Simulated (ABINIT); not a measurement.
## MgSe (F-43m): changed settings of a GW run in ABINIT

A base run on MgSe (F-43m), then changed inputs.

Main program and level: ABINIT 10.8.3; LDA and many-body steps on it, plane waves.

This is a report of a sequence of runs, with most program output left out.

### Step 1. Starting point

The structure is cubic, space group F-43m (No. 216). The conventional cell has a = 5.938 Å, b = 5.938 Å, c = 5.938 Å, α = 90.00°, β = 90.00°, γ = 90.00°. Nearest to Mg lie 4 Se at 2.57 Å. Nearest to Se lie 4 Mg at 2.57 Å. Farther neighbours and most contacts between anions are not listed.

As a file:

```cif
data_structure
_symmetry_space_group_name_H-M 'P 1'
_symmetry_Int_Tables_number 1
_cell_length_a 4.1987
_cell_length_b 4.1987
_cell_length_c 4.1987
_cell_angle_alpha 60.000
_cell_angle_beta 60.000
_cell_angle_gamma 60.000
_cell_volume 52.34
loop_
_atom_site_label
_atom_site_type_symbol
_atom_site_fract_x
_atom_site_fract_y
_atom_site_fract_z
_atom_site_occupancy
Mg1 Mg 0.00000 0.00000 0.00000 1
Se2 Se 0.25000 0.25000 0.25000 1
```

The cell and positions are those that the Materials Project relaxed with its own functionals (PBE, PBE+U or r2SCAN), kept fixed. This is not the form that MgSe usually takes at ambient conditions.

### Step 2. Screening, 4×4×4 mesh, 45 bands, screening to 108.8 eV

This step: ABINIT 10.8.3; RPA screening on LDA, plane waves, norm-conserving pseudopotentials.

The RPA dielectric matrix is built and inverted for each q.

run.abi reads:

```
acell 3*1.0 Angstrom
rprim 
  -0.000000000000 2.968927694200 2.968927694200
  2.968927694200 -0.000000000000 2.968927694200
  2.968927694200 2.968927694200 -0.000000000000
ntypat 2
znucl 12 34
natom 2
typat 1 2
xred 
  0.000000000000 0.000000000000 0.000000000000
  0.250000000000 0.250000000000 0.250000000000
pp_dirpath "pseudos"
pseudos "Mg.upf, Se.upf"
ecut 39
ngkpt 4 4 4
nshiftk 1
shiftk 0 0 0
kptopt 1
chksymbreak 0
istwfk *1
occopt 1
irdwfk 1
optdriver 3
nband 45
ecuteps 4
inclvkb 2
awtr 1
symchi 1
indata_prefix "in"
outdata_prefix "out"
tmpdata_prefix "tmp"
```

The run is started by

```console
$ OMP_NUM_THREADS=1 mpirun -n 4 abinit run.abi > log
```

Wall time 12 s (4 MPI ranks of Intel Xeon Platinum 8375C at 2.90GHz (Ice Lake), shared host); peak memory 0.69 GiB; 46 s of CPU time.

Numbers from this step:

```
ε∞ with local fields, on this mesh, along the program's q direction : 5.468
the same without local fields                                       : 6.373
plasma frequency                                                    : 26.17 eV
plane waves in the screening matrix                                 : 137
```

Local fields lower ε∞ by 14 %. On a Γ-centred mesh this coarse the value itself is usually too large, while a short band sum pulls it down.

### Step 3. Base

The self-energy is evaluated for the states that the input lists, and the levels follow from it, in one-shot runs by the linearised quasiparticle equation.

This step: G0W0 on LDA, plane waves, norm-conserving pseudopotentials.

Edit run.abi of step 2 so:

```diff
@@ -23,8 +23,15 @@
 irdwfk 1
-optdriver 3
+optdriver 4
 nband 45
+gwcalctyp 0
+ecutsigx 39
+symsigma 1
+nkptgw 1
+kptgw 
+  0.0000000000 0.0000000000 0.0000000000
+bdgw 
+  11 17
 ecuteps 4
-inclvkb 2
-awtr 1
-symchi 1
+irdscr 1
+ppmodel 1
 indata_prefix "in"
```

It took 3.9 s on 4 MPI ranks; peak memory 0.56 GiB; 15 s of CPU time.

This step gave:

* G0W0 gap on the points computed: 4.209 eV
* starting gap on the mesh: 2.394 eV
* k of the valence top: 0, 0, 0
* k of the conduction bottom: 0, 0, 0
* Z at the valence top: 0.793
* Z at the conduction bottom: 0.82
* least direct G0W0 gap on the computed points: 4.209 eV

The gap on the mesh goes from 2.39 eV to 4.21 eV, a correction of +1.82 eV.

### Step 4. No symmetry in the self-energy

Edit run.abi of step 3 so:

```diff
@@ -27,3 +27,3 @@
 ecutsigx 39
-symsigma 1
+symsigma 0
 nkptgw 1
```

Wall time 11 s (4 MPI ranks); peak memory 0.66 GiB.

Numbers from this step:

```
G0W0 gap on the points computed              : 4.209 eV
starting gap on the mesh                     : 2.394 eV
k of the valence top                         : 0, 0, 0
k of the conduction bottom                   : 0, 0, 0
Z at the valence top                         : 0.793
Z at the conduction bottom                   : 0.82
least direct G0W0 gap on the computed points : 4.209 eV
```

Against G0W0 in ABINIT (4×4×4 mesh, 45 bands, screening to 108.8 eV, Godby-Needs plasmon pole), the gap moves by +0.000 eV.

### Step 5. Broadening of the poles

Edit run.abi of step 4 so:

```diff
@@ -27,3 +27,3 @@
 ecutsigx 39
-symsigma 0
+symsigma 1
 nkptgw 1
@@ -36,2 +36,3 @@
 ppmodel 1
+zcut 0.5 eV
 indata_prefix "in"
```

Run time: 3.7 s. Hardware: 4 MPI ranks; peak memory 0.56 GiB; 14 s of CPU time.

This step gave:

| Item | Value |
| --- | --- |
| G0W0 gap on the points computed | 4.209 eV |
| starting gap on the mesh | 2.394 eV |
| k of the valence top | 0, 0, 0 |
| k of the conduction bottom | 0, 0, 0 |
| least direct G0W0 gap on the computed points | 4.209 eV |

Against G0W0 in ABINIT (4×4×4 mesh, 45 bands, screening to 108.8 eV, Godby-Needs plasmon pole), the gap moves by +0.000 eV.

### Step 6. Fewer bands in the self-energy

Edit run.abi of step 5 so:

```diff
@@ -24,3 +24,3 @@
 optdriver 4
-nband 45
+nband 23
 gwcalctyp 0
@@ -36,3 +36,2 @@
 ppmodel 1
-zcut 0.5 eV
 indata_prefix "in"
```

Elapsed: 3.3 s, on 4 MPI ranks; peak memory 0.55 GiB; 13 s of CPU time.

This step gave:

* G0W0 gap on the points computed: 4.058 eV
* starting gap on the mesh: 2.394 eV
* k of the valence top: 0, 0, 0
* k of the conduction bottom: 0, 0, 0
* Z at the valence top: 0.801
* Z at the conduction bottom: 0.826
* least direct G0W0 gap on the computed points: 4.058 eV

### Step 7. Exchange cutoff

Edit run.abi of step 6 so:

```diff
@@ -24,5 +24,5 @@
 optdriver 4
-nband 23
+nband 45
 gwcalctyp 0
-ecutsigx 39
+ecutsigx 11.7
 symsigma 1
```

Run time: 3.5 s. Hardware: 4 MPI ranks; peak memory 0.56 GiB.

This step gave:

```yaml
g0w0_gap_on_the_points_computed: 4.235 eV
starting_gap_on_the_mesh: 2.394 eV
k_of_the_valence_top: 0, 0, 0
k_of_the_conduction_bottom: 0, 0, 0
z_at_the_valence_top: 0.793
z_at_the_conduction_bottom: 0.82
least_direct_g0w0_gap_on_the_computed_points: 4.235 eV
```

### Step 8. A keyword of another program

Edit run.abi of step 7 so:

```diff
@@ -26,3 +26,3 @@
 gwcalctyp 0
-ecutsigx 11.7
+ecutsigx 39
 symsigma 1
@@ -36,2 +36,3 @@
 ppmodel 1
+nomega 100
 indata_prefix "in"
```

Run time: 0.82 s. Hardware: 4 MPI ranks; peak memory 0.05 GiB.

The run stopped with an error after 0.82 s.

The program's words: Found token: `NOMEGA` in the input file. This name is not one of the registered input variable names (see Action: check your input file. Perhaps you mistyped the input variable, or specified "img", although this was not permitted for this input variable.

The fault put into this input: a keyword of another program.

### Step 9. The runs together

Times are wall times on 4 MPI ranks of Intel Xeon Platinum 8375C at 2.90GHz (Ice Lake), shared host, good to a factor of about two. A run's time includes the screening step that it read.

| run | mesh | bands | screening cutoff (eV) | DFT gap (eV) | gap on the mesh (eV) | direct (eV) | ε∞ used | time |
| --- | --- | --- | --- | --- | --- | --- | --- | --- |
| base | 4×4×4 | 45 | 108.8 | 2.394 | 4.209 | 4.209 | 5.47 | 16 s |
| no symmetry in the self-energy | 4×4×4 | 45 | 108.8 | 2.394 | 4.209 | 4.209 | 5.47 | 23 s |
| broadening of the poles | 4×4×4 | 45 | 108.8 | 2.394 | 4.209 | 4.209 | 5.47 | 15 s |
| fewer bands in the self-energy | 4×4×4 | 23 | 108.8 | 2.394 | 4.058 | 4.058 | 5.47 | 15 s |
| exchange cutoff | 4×4×4 | 45 | 108.8 | 2.394 | 4.235 | 4.235 | 5.47 | 15 s |

### Step 10. Results

| Quantity | Value |
| --- | --- |
| base | 4.209 eV |
| no symmetry in the self-energy | 4.209 eV |
| broadening of the poles | 4.209 eV |
| fewer bands in the self-energy | 4.058 eV |
| exchange cutoff | 4.235 eV |
| known limits | not at the basis limit; exchange with frozen shells missing; no spin-orbit coupling; coarse k mesh |

What this shows: No symmetry in the self-energy: no change against base (keys changed: symsigma). Broadening of the poles: no change against base (keys changed: zcut). Fewer bands in the self-energy: −0.151 eV against base (keys changed: nband). Exchange cutoff: +0.026 eV against base (keys changed: ecutsigx). Bands and cutoff are finite, so the gap is not at the basis limit. The miss can reach some tenths of an eV and take either sign; the mesh is an error of its own. In the G0W0 runs levels were corrected at 1 k point alone, so a gap called «on the mesh» is the least over those, and an edge elsewhere would be missed. The 4×4×4 mesh is coarse for this cell, which bears on the long-range parts of exchange and screening. The norm-conserving file of at least one element keeps a d shell over frozen s and p shells of the same row. Exchange with those shells is missing from the self-energy, an error of 0.3 to 0.9 eV in cases checked, whose sign depends on which edge lies on those atoms. The many-body steps are scalar-relativistic: spin-orbit coupling is not in them.

[Paths, hosts, dates, memory and timing lines, banners, echoed tables and standing remarks are left out of the program output.]

[Logs are printed without paths, hosts, clocks, repeated set-up lines and the standing remarks that a program may print on its own settings, such as how far it seeks lower states.]

[Runs of the session that timed out or met a known fault of the program may be left out.]

[Hosts, paths, dates, database ids (printed as entryN), source tags and the programs' standing remarks are cut or masked in the printed files.]

[G0W0 gaps are taken among the corrected bands and points alone; a level outside them can change the order at an edge.]

[Where the unnamed code stands beside ABINIT at settings called matched, ABINIT's density can come from a denser mesh and the files from another edition; pairs whose starting gaps differed by over 0.03 eV were left out, so agreement reads better than it is.]
